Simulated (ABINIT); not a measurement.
## TlBr (Pm-3m): G0W0 with ABINIT, start to end

Aim: the G0W0 gap of TlBr (Pm-3m) on PBE, step by step.

Program: ABINIT 10.8.3. Level of theory: PBE and many-body steps on it, plane waves. Results are calculated unless marked as measured.

## (1) Starting point

It takes space group Pm-3m (No. 221, cubic). Conventional cell: a = 3.980 Å, b = 3.980 Å, c = 3.980 Å, α = 90.00°, β = 90.00°, γ = 90.00°. Nearest to Tl lie 8 Br at 3.45 Å. Br has 8 Tl at 3.45 Å nearest. Farther neighbours and most contacts between anions are not listed.

The cell and positions come from the Crystallography Open Database and are kept as given unless a step says otherwise. Spin-orbit coupling is left out unless a step names it.

## (2) Ground state

This step: ABINIT 10.8.3; DFT, PBE, plane waves, norm-conserving pseudopotentials.

The ground-state density comes first.

Contents of run.abi:

```
acell 3*1.0 Angstrom
rprim 
  3.980000000000 0.000000000000 0.000000000000
  0.000000000000 3.980000000000 0.000000000000
  0.000000000000 0.000000000000 3.980000000000
ntypat 2
znucl 81 35
natom 2
typat 1 2
xred 
  0.000000000000 0.000000000000 0.000000000000
  0.500000000000 0.500000000000 0.500000000000
pp_dirpath "pseudos"
pseudos "Tl.upf, Br.upf"
ecut 34
ngkpt 6 6 6
nshiftk 1
shiftk 0 0 0
kptopt 1
chksymbreak 0
nband 24
occopt 1
tolvrs 1e-10
nstep 60
prtwf 0
optforces 0
optstress 0
indata_prefix "in"
outdata_prefix "out"
tmpdata_prefix "tmp"
```

Launch:

```
$ OMP_NUM_THREADS=1 mpirun -n 8 abinit run.abi > log
```

Numbers of over 12 decimals in the logs are rounded to 6 here.

The log of the run:

```text
.Version 10.8.3 of ABINIT. v10.8.2 released Aug 2026.

 Symmetries : space group Pm -3 m (#221); Bravais cP (primitive cubic)
================================================================================
 Values of the parameters that define the memory need of the present run
     intxc =       0    ionmov =       0      iscf =       7    lmnmax =       7
     lnmax =       7     mgfft =      40  mpssoang =       4    mqgrid =    3001
     natom =       2  nloc_mem =       1    nspden =       1   nspinor =       1
    nsppol =       1      nsym =      48    n1xccc =    2501    ntypat =       2
    occopt =       1   xclevel =       2
-    mband =          24        mffmem =           1         mkmem =           3
       mpw =        4052          nfft =       64000          nkpt =          20
================================================================================
  Rough estimation (10% accuracy) of disk space for files :
================================================================================

--------------------------------------------------------------------------------
------------- Echo of variables that govern the present computation ------------
--------------------------------------------------------------------------------
 -outvars: echo values of preprocessed input variables --------
            acell      1.8897261259E+00  1.8897261259E+00  1.8897261259E+00 Bohr

      chksymbreak           0
             ecut      3.40000000E+01 Hartree
-          fftalg         312

              ixc     -101130
              kpt      0.00000000E+00  0.00000000E+00  0.00000000E+00
                       1.66666667E-01  0.00000000E+00  0.00000000E+00
                       3.33333333E-01  0.00000000E+00  0.00000000E+00
                       5.00000000E-01  0.00000000E+00  0.00000000E+00
                       1.66666667E-01  1.66666667E-01  0.00000000E+00
                       3.33333333E-01  1.66666667E-01  0.00000000E+00
                       5.00000000E-01  1.66666667E-01  0.00000000E+00
                       3.33333333E-01  3.33333333E-01  0.00000000E+00
                       5.00000000E-01  3.33333333E-01  0.00000000E+00
   [... 9 further rows ...]
                       5.00000000E-01  5.00000000E-01  3.33333333E-01
                       5.00000000E-01  5.00000000E-01  5.00000000E-01
         kptrlatt        6    0    0      0    6    0      0    0    6
          kptrlen      4.51266599E+01
P           mkmem           3
            natom           2
            nband          24
            ngfft          40      40      40
             nkpt          20
            nstep          60
             nsym          48
           ntypat           2
              occ      2.000000  2.000000  2.000000  2.000000  2.000000  2.000000
                       2.000000  2.000000  2.000000  2.000000  2.000000  2.000000
                       2.000000  2.000000  2.000000  2.000000  2.000000  2.000000
                       2.000000  0.000000  0.000000  0.000000  0.000000  0.000000
        optforces           0
        optstress           0
            prtwf           0
            rprim      3.9800000000E+00  0.0000000000E+00  0.0000000000E+00
[...]
spgroup         221

           tolvrs      1.00000000E-10

             xred      0.0000000000E+00  0.0000000000E+00  0.0000000000E+00
[...]
znucl       81.00000   35.00000

================================================================================

 chkinp: Checking input parameters for consistency.

================================================================================
== DATASET  1 ==================================================================
-   mpi_nproc: 8, omp_nthreads: 1 (-1 if OMP is not activated)

--- !DatasetInfo
iteration_state: {dtset: 1, }
dimensions: {natom: 2, nkpt: 20, mband: 24, nsppol: 1, nspinor: 1, nspden: 1, mpw: 4052, }
cutoff_energies: {ecut:  34.0, pawecutdg:  -1.0, }
electrons: {nelect:   3.80000000E+01, charge:   0.00000000E+00, occopt:   1.00000000E+00, tsmear:   1.00000000E-02, }

 Real(R)+Recip(G) space primitive vectors, cartesian coordinates (Bohr,Bohr^-1):
 R(1)=  7.5211100  0.0000000  0.0000000  G(1)=  0.1329591  0.0000000  0.0000000
 R(2)=  0.0000000  7.5211100  0.0000000  G(2)=  0.0000000  0.1329591  0.0000000
 R(3)=  0.0000000  0.0000000  7.5211100  G(3)=  0.0000000  0.0000000  0.1329591
 Unit cell volume ucvol=  4.2544735E+02 bohr^3
 Angles (23,13,12)=  9.00000000E+01  9.00000000E+01  9.00000000E+01 degrees

 getcut: wavevector=  0.0000  0.0000  0.0000  ngfft=  40  40  40
         ecut(hartree)=     34.000   => boxcut(ratio)=   2.02616

--- Pseudopotential description ------------------------------------------------
- Tl Generated using ONCVPSP code by D. R. Hamann
- 81.00000  21.00000  220201                  znucl, zion, pspdat
12 -101130 3 -1 2026                          pspcod,pspxc,lmax,lloc,mmax
     nproj     2     2     2     1
  pspatm : epsatm=   25.91746799
         --- l  ekb(1:nproj) -->
[...]
3    7.670230
 pspatm: atomic psp has been read  and splines computed

- Br Generated using ONCVPSP code by D. R. Hamann
- 35.00000  17.00000  171031                  znucl, zion, pspdat
12 -101130 2 -1 1098                          pspcod,pspxc,lmax,lloc,mmax
     nproj     2     2     2     0
  pspatm : epsatm=   32.00824270
         --- l  ekb(1:nproj) -->
[...]
2   -9.090900   -4.055053
 pspatm: atomic psp has been read  and splines computed

   2.20117701E+03                                ecore*ucvol(ha*bohr**3)
--------------------------------------------------------------------------------

_setup2: Arith. and geom. avg. npw (full set) are    4029.292    4029.272

================================================================================

--- !BeginCycle
iteration_state: {dtset: 1, }
solver: {iscf: 7, nstep: 60, nline: 4, wfoptalg: 0, }
tolerances: {tolvrs: 1.00E-10, }

     iter   Etot(hartree)      deltaE(h)  residm     vres2
 ETOT  1  -326.29565021150    -3.263E+02 2.630E-01 9.633E+01
 ETOT  2  -326.49110814108    -1.955E-01 1.140E-02 8.344E+00
 ETOT  3  -326.49341046283    -2.302E-03 1.004E-03 2.155E-01
 ETOT  4  -326.49345603919    -4.558E-05 1.602E-03 8.047E-02
 ETOT  5  -326.49346659537    -1.056E-05 3.218E-04 1.979E-03
 ETOT  6  -326.49346737207    -7.767E-07 5.520E-04 8.226E-05
 ETOT  7  -326.49346738454    -1.247E-08 1.319E-04 8.915E-07
 ETOT  8  -326.49346738471    -1.683E-10 4.111E-04 1.951E-08
 ETOT  9  -326.49346738471    -1.648E-12 1.088E-04 9.113E-10
 ETOT 10  -326.49346738471     3.695E-12 2.340E-04 1.681E-11

 At SCF step   10       vres2   =  1.68E-11 < tolvrs=  1.00E-10 =>converged.

--- !ResultsGS
iteration_state: {dtset: 1, }
comment   : Summary of ground state results
lattice_vectors:
- [  7.5211100,   0.0000000,   0.0000000, ]
- [  0.0000000,   7.5211100,   0.0000000, ]
- [  0.0000000,   0.0000000,   7.5211100, ]
lattice_lengths: [   7.52111,    7.52111,    7.52111, ]
lattice_angles: [ 90.000,  90.000,  90.000, ] # degrees, (23, 13, 12)
lattice_volume:   4.2544735E+02
convergence: {deltae:  3.695E-12, res2:  1.681E-11, residm:  2.340E-04, diffor:  0.000E+00, }
etotal    :  -3.26493467E+02
entropy   :   0.00000000E+00
fermie    :   1.40602578E-01
cartesian_stress_tensor: null
pressure_GPa: null
xred      :
- [  0.0000E+00,   0.0000E+00,   0.0000E+00, Tl]
- [  5.0000E-01,   5.0000E-01,   5.0000E-01, Br]
cartesian_forces: null
force_length_stats: {min: null, max: null, mean: null, }

 Integrated electronic density in atomic spheres:
 ------------------------------------------------
 Atom  Sphere_radius  Integrated_density
    1        2.00000         17.33463539
    2        2.00000         14.19170026
================================================================================

 ----iterations are completed or convergence reached----

 Mean square residual over all n,k,spin=   87.046E-08; max=  23.395E-05
 reduced coordinates (array xred) for    2 atoms
       0.000000000000      0.000000000000      0.000000000000
       0.500000000000      0.500000000000      0.500000000000
 rms dE/dt=  0.0000E+00; max dE/dt=  0.0000E+00; dE/dt below (all hartree)
    1       0.000000000000      0.000000000000      0.000000000000
    2       0.000000000000      0.000000000000      0.000000000000

 cartesian coordinates (angstrom) at end:
    1      0.000000     0.000000     0.000000
    2      1.990000     1.990000     1.990000
 length scales=  1.889726125908  1.889726125908  1.889726125908 bohr
              =  1.000000000000  1.000000000000  1.000000000000 angstroms
 prteigrs : about to open file out_EIG
 Fermi (or HOMO) energy (hartree) =   0.14060   Average Vxc (hartree)=  -0.34822
 Eigenvalues (hartree) for nkpt=  20  k points:
 kpt#   1, nband= 24, wtk=  0.00463, kpt=  0.0000  0.0000  0.0000 (reduced coord)
  -4.46988   -2.45276   -2.45276   -2.45276   -2.04517   -2.04517   -2.04517   -2.04516
  -2.04516   -0.36422   -0.23094   -0.23094   -0.22448   -0.22448   -0.22448   -0.03016
   0.09279    0.09279    0.09279    0.39857    0.39857    0.40627    0.40627    0.40627
 prteigrs : prtvol=0 or 1, do not print more k-points.

--- !EnergyTerms
iteration_state     : {dtset: 1, }
comment             : Components of total free energy in Hartree
kinetic             :  1.32442376936394E+02
hartree             :  9.21343225457683E+01
xc                  : -5.66693693132427E+01
Ewald energy        : -1.75759259554774E+02
psp_core            :  5.17379419602164E+00
local_psp           : -2.81665086809098E+02
non_local_psp       : -4.21502453857753E+01
total_energy        : -3.26493467384706E+02
total_energy_eV     : -8.88433984779483E+03
band_energy         : -4.66096688406467E+01

== END DATASET(S) ==============================================================
================================================================================

 -outvars: echo values of variables after computation  --------
           etotal     -3.2649346738E+02
            nband          24
             nkpt          20
          spgroup         221
 [... the other variables as echoed above ...]

 Calculation completed.
```

It took 12 s on 8 MPI ranks of Arm Neoverse V2, shared host; peak memory 0.57 GiB; 91 s of CPU time.

This step gave:

```yaml
total_energy: -8884.3398 eV
gap: 1.863 eV
k_of_the_valence_top: 0.5, 0, 0
k_of_the_conduction_bottom: 0.5, 0, 0
least_direct_gap: 1.863 eV
```

The gap is direct, at (0.500, 0.000, 0.000).

[end of part 1 of 3]

[Paths, hosts, dates, memory and timing lines, banners, echoed tables and standing remarks are left out of the program output.]

[Logs are printed without paths, hosts, clocks, repeated set-up lines and the standing remarks that a program may print on its own settings, such as how far it seeks lower states.]

[Runs of the session that timed out or met a known fault of the program may be left out.]

[Hosts, paths, dates, database ids (printed as entryN), source tags and the programs' standing remarks are cut or masked in the printed files.]

[G0W0 gaps are taken among the corrected bands and points alone; a level outside them can change the order at an edge.]

[Where the unnamed code stands beside ABINIT at settings called matched, ABINIT's density can come from a denser mesh and the files from another edition; pairs whose starting gaps differed by over 0.03 eV were left out, so agreement reads better than it is.]
